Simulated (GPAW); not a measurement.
## Local fields in the dielectric function of AlP (F-43m)

What do local fields and a kernel do to the response of AlP (F-43m)?

Main program and level: GPAW 26.7.0; PBE and many-body steps on it, plane waves.

The database entry behind the starting cell differs from later determinations by our own check (0.1 to 0.3 % short, probably kX units), so it need not match the best structure at ambient conditions.

**1. Set-up**

Symmetry: F-43m, No. 216, cubic system. The conventional cell has a = 5.451 Å, b = 5.451 Å, c = 5.451 Å, α = 90.00°, β = 90.00°, γ = 90.00°. Nearest to Al lie 4 P at 2.36 Å. Nearest to P lie 4 Al at 2.36 Å. Farther neighbours are not listed.

Coordinates:

```xyz
2
Lattice="0.0000 2.7255 2.7255 2.7255 0.0000 2.7255 2.7255 2.7255 0.0000" Properties=species:S:1:pos:R:3 pbc="T T T"
Al    0.0000    0.0000    0.0000
P     1.3627    1.3627    1.3627
```

The cell and positions come from the Crystallography Open Database and are kept as given unless a step says otherwise.

**2. Empty states on the mesh, 8×8×8 mesh, 53 bands**

This step: GPAW 26.7.0; DFT, PBE, plane waves, PAW.

The sums over transitions need many empty states on a uniform mesh; this step solves for them.

File run.py:

```python
import json
import numpy as np
from gpaw.mpi import world
from gpaw import GPAW

calc = GPAW('gs.gpw').fixed_density(kpts={'size': (8, 8, 8), 'gamma': True},
    nbands=61,
    convergence={'bands': 53},
    txt='nscf.txt')
calc.write('full.gpw', mode='all')
res = {}
kpts = calc.get_ibz_k_points()
res['kpts'] = kpts
res['eigenvalues'] = [calc.get_eigenvalues(kpt=k) for k in range(len(kpts))]
res['n_electrons'] = calc.get_number_of_electrons()

if world.rank == 0:
    with open('result.json', 'w') as f:
        json.dump(res, f, default=lambda x: x.tolist())
```

Started as:

```console
> mpirun -n 4 gpaw python run.py
```

Numbers of over 12 decimals in the logs are rounded to 6 here.

The program printed:

```text
Diagonalizing LCAO Hamiltonian
Converting LCAO to pw mode
convergence criteria:
- Maximum integral of absolute [eigenst]ate change: 4e-08 eV^2 / valence electron
maximum number of iterations: 100

SCF iterations
|iter     |     time |      energy | eigst |  dens |
|iter:   1|  |             | +4.26 |       |
|iter:   2|  |             | +3.05 |       |
|iter:   3|  |             | +1.83 |       |
[...]
|iter:  11|  |             | -6.81 |       |
|iter:  12|  |             | -7.25 |       |
|iter:  13|  |             | -7.66c|       |
SCF steps: 13
  __  _  _
 | _ |_)|_||  |
 |__||  | ||/\| - 26.7.0

Input parameters:
  mode=PW(ecut=450.000000),
  convergence={'bands': 53},
  gpts=array([20, 20, 20]),
  kpts=MonkhorstPack(size=(8, 8, 8), gamma=True),
  maxiter=100,
  nbands=61,
  occupations=Occupations(name='fermi-dirac', width=0.001, fixmagmom=False),
  parallel={},
  xc=XC(name='PBE')
# Writing to full.gpw (mode='all')
  [... matrices ...]

timing:  # [seconds]
  Total: 0.046  # ━━━━━━━━━━━━━━━━━━━━━━━━━━━━━━━━━━━━━━━━━━━━━━━━━━━━━━━━━━━
```

Run time: 6.7 s. Hardware: 4 MPI ranks of Intel Xeon 6975P-C (Granite Rapids), shared host; peak memory 0.67 GiB.

This step gave:

* gap: 1.567 eV
* k of the valence top: 0, 0, 0
* k of the conduction bottom: 0.5, 0.5, 0
* least direct gap: 3.343 eV
* k points computed: 29
* lowest point of the top converged band, above the valence top: 52.2350 eV

On this mesh the gap is 1.567 eV.

**3. RPA response**

The response function is computed on a frequency grid, with local fields up to the given cutoff.

This step: linear response, RPA, on PBE, plane waves, PAW.

File run.py:

```python
import json
import numpy as np
from gpaw.mpi import world
from gpaw.response.df import DielectricFunction

df = DielectricFunction('full.gpw',
    ecut=50,
    nbands=53,
    eta=0.2,
    frequencies={'type': 'nonlinear', 'domega0': 0.05, 'omega2': 10.0},
    intraband=False,
    txt='df.txt')
res = {'optical': {}, 'eels': []}
for d in 'x':
    y0, y = df.get_dielectric_function(direction=d, xc='RPA', filename=None)
    res['optical'][d] = [y0.real, y0.imag, y.real, y.imag]
res['w'] = df.get_frequencies()
for q_c in [[0.125, 0, 0], [0.25, 0, 0], [0.5, 0, 0], [0.75, 0, 0], [1.25, 0, 0]]:
    res['eels'].append(df.get_eels_spectrum(q_c=q_c, xc='RPA', filename=None))

if world.rank == 0:
    with open('result.json', 'w') as f:
        json.dump(res, f, default=lambda x: x.tolist())
```

Started as:

```console
> mpirun -n 4 gpaw python run.py
```

The program printed:

```text
Using integrator: PointIntegrator
NonLinearFrequencyDescriptor(from 0.000 to 70.750 eV, 361 points)
Nonperiodic BCs:  [False False False]
Using integrator: PointIntegrator
NonLinearFrequencyDescriptor(from 0.000 to 70.750 eV, 361 points)
Nonperiodic BCs:  [False False False]

Calculating chi0 body with:
    Ground state adapter containing:
    Number of spins: 1
    Number of kpoints: 512
    Number of irreducible kpoints: 29
    Number of completely occupied states: 4
    Number of partially occupied states: 4
    Occupied states memory: 0.48828125 M / cpu

    Linear response parametrization:
    q_c: [0.0, 0.0, 0.0]
    Number of frequency points: 361
    Planewave cutoff: 50.0
    Number of bands: 53
    Number of planewaves: 27
    Broadening (eta): 0.2
    comm.size: 4
    kncomm.size: 4
    blockcomm.size: 1

    Memory estimate of potentially large arrays:
        chi0_wGG: 4.015640 M / cpu
Integrating chi0 body.

Symmetries of q_c:
    Direct symmetries (Uq -> q): 24
    Indirect symmetries (TUq -> q): 24
In total 48 allowed symmetries.

  [... matrices ...]
29 groups of equivalent kpoints. 94.3359375% reduction.

Integral kind: spectral function

Calculating chi0 optical extensions with:
    Ground state adapter containing:
    Number of spins: 1
    Number of kpoints: 512
    Number of irreducible kpoints: 29
    Number of completely occupied states: 4
    Number of partially occupied states: 4
    Occupied states memory: 0.48828125 M / cpu

    Linear response parametrization:
    Number of frequency points: 361
    Planewave cutoff: 50.0
    Number of bands: 53
    Number of planewaves: 27
    Broadening (eta): 0.2
Integrating chi0 head and wings.

Symmetries of q_c:
    Direct symmetries (Uq -> q): 24
    Indirect symmetries (TUq -> q): 24
In total 48 allowed symmetries.

  [... matrices ...]
29 groups of equivalent kpoints. 94.3359375% reduction.

Integral kind: spectral function wings

Calculating chi0 body with:
    Ground state adapter containing:
    Number of spins: 1
    Number of kpoints: 512
    Number of irreducible kpoints: 29
    Number of completely occupied states: 4
    Number of partially occupied states: 4
    Occupied states memory: 0.48828125 M / cpu

    Linear response parametrization:
    q_c: [0.125, 0.0, 0.0]
    Number of frequency points: 361
    Planewave cutoff: 50.0
    Number of bands: 53
    Number of planewaves: 30
    Broadening (eta): 0.2
    comm.size: 4
    kncomm.size: 4
    blockcomm.size: 1

    Memory estimate of potentially large arrays:
        chi0_wGG: 4.957581 M / cpu
Integrating chi0 body.

Symmetries of q_c:
    Direct symmetries (Uq -> q): 6
    Indirect symmetries (TUq -> q): 0
In total 6 allowed symmetries.

  [... matrices ...]
120 groups of equivalent kpoints. 76.5625% reduction.

Integral kind: spectral function

[... 4 further calls ...]
```

Wall time 6.3 s (4 MPI ranks); peak memory 0.95 GiB.

This step gave:

```
ε at zero frequency           : 7.801
the same without local fields : 8.840
```

The static value is 7.80.

The ε₂ has structure finer than the step of the table below, so its rows give means over 2 eV, whole bins alone (the curve runs from 0 to 39.8 eV). Peaks (eV: height): xx, no local fields 4.4: 28.3, 5.6: 16.0; xx, local fields 4.4: 22.8, 5.6: 11.9.

RPA, broadening 0.2 eV. Table of ε₂ by photon energy; means over each step:

```
photon energy (eV)  xx, no local fields  xx, local fields
                 2                0.579             0.488
                 4                 13.8              11.5
                 6                 10.9              9.23
                 8                 3.12              3.15
                10                 1.46              1.80
                12                0.578             0.784
                14                0.350             0.455
                16                0.219             0.317
                18                0.137             0.252
                20               0.0721             0.148
                22               0.0635             0.120
                24               0.0399            0.0904
                26               0.0295            0.0928
                28               0.0237            0.0673
                30               0.0203            0.0366
                32               0.0169            0.0235
                34               0.0141            0.0168
                36               0.0134            0.0141
                38               0.0150            0.0143
```

Optical limit, local fields. Loss function, xx against energy loss; read off at these points:

```
energy loss (eV)  loss function, xx
             0.0                  0
             2.0            0.00432
             4.0             0.0354
             6.0             0.0909
             8.0              0.202
            10.0              0.310
            12.0              0.474
            14.0               1.68
            16.0               3.31
            17.6               3.13
            18.0               2.42
            20.0               1.12
            22.0              0.542
            24.0              0.273
            26.0              0.258
            28.0              0.168
            30.0             0.0798
            32.0             0.0458
            34.0             0.0267
            36.0             0.0231
            38.0             0.0204
```

The -Im 1/eps(q) has structure finer than the step of the table below, so its rows give means over 2.5 eV, whole bins alone (the curve runs from 0 to 39.8 eV). Peaks (eV: height): q = 0.250 1/A 16.20: 3.24, 17.60: 3.07; q = 0.499 1/A 17.80: 2.96; q = 0.998 1/A 20.20: 2.31; q = 1.497 1/A 22.00: 1.31; q = 2.496 1/A 21.80: 0.315, 26.60: 0.360, 35.40: 0.405.

RPA, local fields; q along the first reciprocal vector. Table of -Im 1/eps(q) by energy loss; means over each step:

```
energy loss (eV)  q = 0.250 1/A  q = 0.499 1/A  q = 0.998 1/A  q = 1.497 1/A  q = 2.496 1/A
             2.5        0.00622        0.00639        0.00451        0.00330        0.00458
             5.0         0.0527         0.0437         0.0278         0.0329         0.0435
             7.5          0.165          0.118         0.0977          0.117         0.0898
            10.0          0.297          0.277          0.207          0.166          0.114
            12.5          0.661          0.606          0.389          0.213          0.108
            15.0           2.09           1.49          0.671          0.335          0.130
            17.5           2.77           2.63           1.20          0.494          0.169
            20.0           1.38           1.71           1.89          0.801          0.223
            22.5          0.523          0.719           1.54           1.14          0.265
            25.0          0.281          0.312          0.635           1.07          0.304
            27.5          0.160          0.148          0.260          0.760          0.317
            30.0         0.0739         0.0770          0.141          0.407          0.295
            32.5         0.0426         0.0507         0.0856          0.247          0.301
            35.0         0.0293         0.0374         0.0627          0.171          0.387
            37.5         0.0241         0.0302         0.0508          0.109          0.305
```

**4. ALDA response**

This step: linear response, ALDA, on PBE, plane waves, PAW.

run.py: that of step 3 with these lines changed.

```diff
@@ -14,7 +14,7 @@
 for d in 'x':
-    y0, y = df.get_dielectric_function(direction=d, xc='RPA', filename=None)
+    y0, y = df.get_dielectric_function(direction=d, xc='ALDA', filename=None)
     res['optical'][d] = [y0.real, y0.imag, y.real, y.imag]
 res['w'] = df.get_frequencies()
-for q_c in [[0.125, 0, 0], [0.25, 0, 0], [0.5, 0, 0], [0.75, 0, 0], [1.25, 0, 0]]:
-    res['eels'].append(df.get_eels_spectrum(q_c=q_c, xc='RPA', filename=None))
+for q_c in [[0.5, 0, 0]]:
+    res['eels'].append(df.get_eels_spectrum(q_c=q_c, xc='ALDA', filename=None))
```

Started as:

```console
> mpirun -n 4 gpaw python run.py
```

The program printed:

```text
Using integrator: PointIntegrator
NonLinearFrequencyDescriptor(from 0.000 to 70.750 eV, 361 points)
Nonperiodic BCs:  [False False False]
Using integrator: PointIntegrator
NonLinearFrequencyDescriptor(from 0.000 to 70.750 eV, 361 points)
Nonperiodic BCs:  [False False False]

Calculating chi0 body with:
    Ground state adapter containing:
    Number of spins: 1
    Number of kpoints: 512
    Number of irreducible kpoints: 29
    Number of completely occupied states: 4
    Number of partially occupied states: 4
    Occupied states memory: 0.48828125 M / cpu

    Linear response parametrization:
    q_c: [0.0, 0.0, 0.0]
    Number of frequency points: 361
    Planewave cutoff: 50.0
    Number of bands: 53
    Number of planewaves: 27
    Broadening (eta): 0.2
    comm.size: 4
    kncomm.size: 4
    blockcomm.size: 1

    Memory estimate of potentially large arrays:
        chi0_wGG: 4.015640 M / cpu
Integrating chi0 body.

Symmetries of q_c:
    Direct symmetries (Uq -> q): 24
    Indirect symmetries (TUq -> q): 24
In total 48 allowed symmetries.

  [... matrices ...]
29 groups of equivalent kpoints. 94.3359375% reduction.

Integral kind: spectral function

Calculating chi0 optical extensions with:
    Ground state adapter containing:
    Number of spins: 1
    Number of kpoints: 512
    Number of irreducible kpoints: 29
    Number of completely occupied states: 4
    Number of partially occupied states: 4
    Occupied states memory: 0.48828125 M / cpu

    Linear response parametrization:
    Number of frequency points: 361
    Planewave cutoff: 50.0
    Number of bands: 53
    Number of planewaves: 27
    Broadening (eta): 0.2
Integrating chi0 head and wings.

Symmetries of q_c:
    Direct symmetries (Uq -> q): 24
    Indirect symmetries (TUq -> q): 24
[...]
(0,0)   1.00000000  0.99599342  yes
      (1,-1)  0.00000000  0.00000000  yes
      (1,0)   0.00000000  0.00000000  yes
[...]
In total: 0.999864 of the surface norm square is covered on average
      In total: 0.999864 of the surface norm square could be covered on average

    RSHE of atom 1
      (l,m)   max weight  avg weight  included
[...]
In total: 0.999997 of the surface norm square is covered on average
      In total: 0.999997 of the surface norm square could be covered on average

  [... matrices ...]

Calculating chi0 body with:
    Ground state adapter containing:
    Number of spins: 1
    Number of kpoints: 512
    Number of irreducible kpoints: 29
    Number of completely occupied states: 4
    Number of partially occupied states: 4
    Occupied states memory: 0.48828125 M / cpu

    Linear response parametrization:
    q_c: [0.5, 0.0, 0.0]
    Number of frequency points: 361
    Planewave cutoff: 50.0
    Number of bands: 53
    Number of planewaves: 34
    Broadening (eta): 0.2
    comm.size: 4
    kncomm.size: 4
    blockcomm.size: 1

    Memory estimate of potentially large arrays:
        chi0_wGG: 6.367737 M / cpu
Integrating chi0 body.

Symmetries of q_c:
    Direct symmetries (Uq -> q): 6
    Indirect symmetries (TUq -> q): 6
In total 12 allowed symmetries.

  [... matrices ...]
65 groups of equivalent kpoints. 87.3046875% reduction.

Integral kind: spectral function

Calculating ALDA kernel
Calculating f(G)
    Calculating PAW corrections

    RSHE of atom 0
      (l,m)   max weight  avg weight  included
[...]
[... further lines of this kind ...]
      In total: 0.999864 of the surface norm square is covered on average
      In total: 0.999864 of the surface norm square could be covered on average

    RSHE of atom 1
      (l,m)   max weight  avg weight  included
[...]
(4,-2)  0.00000000  0.00000000  yes
      (4,-1)  0.00000000  0.00000000  yes
      In total: 0.999997 of the surface norm square is covered on average
      In total: 0.999997 of the surface norm square could be covered on average
```

The job ended after 4.5 s (4 MPI ranks; peak memory 0.97 GiB; 17 s of CPU time).

Numbers from this step:

- ε at zero frequency: 8.271
- the same without local fields: 8.840

The static value is 8.27.

The ε₂ has structure finer than the step of the table below, so its rows give means over 2 eV, whole bins alone (the curve runs from 0 to 39.8 eV). Peaks (eV: height): xx, no local fields 4.4: 28.3, 5.6: 16.0; xx, local fields 4.4: 25.5, 5.6: 12.6.

ALDA, broadening 0.2 eV. The ε₂ by photon energy; means over each step:

```
photon energy (eV)  xx, no local fields  xx, local fields
                 2                0.579             0.553
                 4                 13.8              12.8
                 6                 10.9              9.44
                 8                 3.12              3.11
                10                 1.46              1.72
                12                0.578             0.726
                14                0.350             0.431
                16                0.219             0.305
                18                0.137             0.222
                20               0.0721             0.127
                22               0.0635             0.106
                24               0.0399            0.0823
                26               0.0295            0.0721
                28               0.0237            0.0449
                30               0.0203            0.0264
                32               0.0169            0.0192
                34               0.0141            0.0147
                36               0.0134            0.0132
                38               0.0150            0.0145
```

(Part 1 of 2 ends here.)

[Paths, hosts, dates, memory and timing lines, banners, echoed tables and standing remarks are left out of the program output.]

[Logs are printed without paths, hosts, clocks, repeated set-up lines and the standing remarks that a program may print on its own settings, such as how far it seeks lower states.]

[Runs of the session that timed out or met a known fault of the program may be left out.]

[Hosts, paths, dates, database ids (printed as entryN), source tags and the programs' standing remarks are cut or masked in the printed files.]
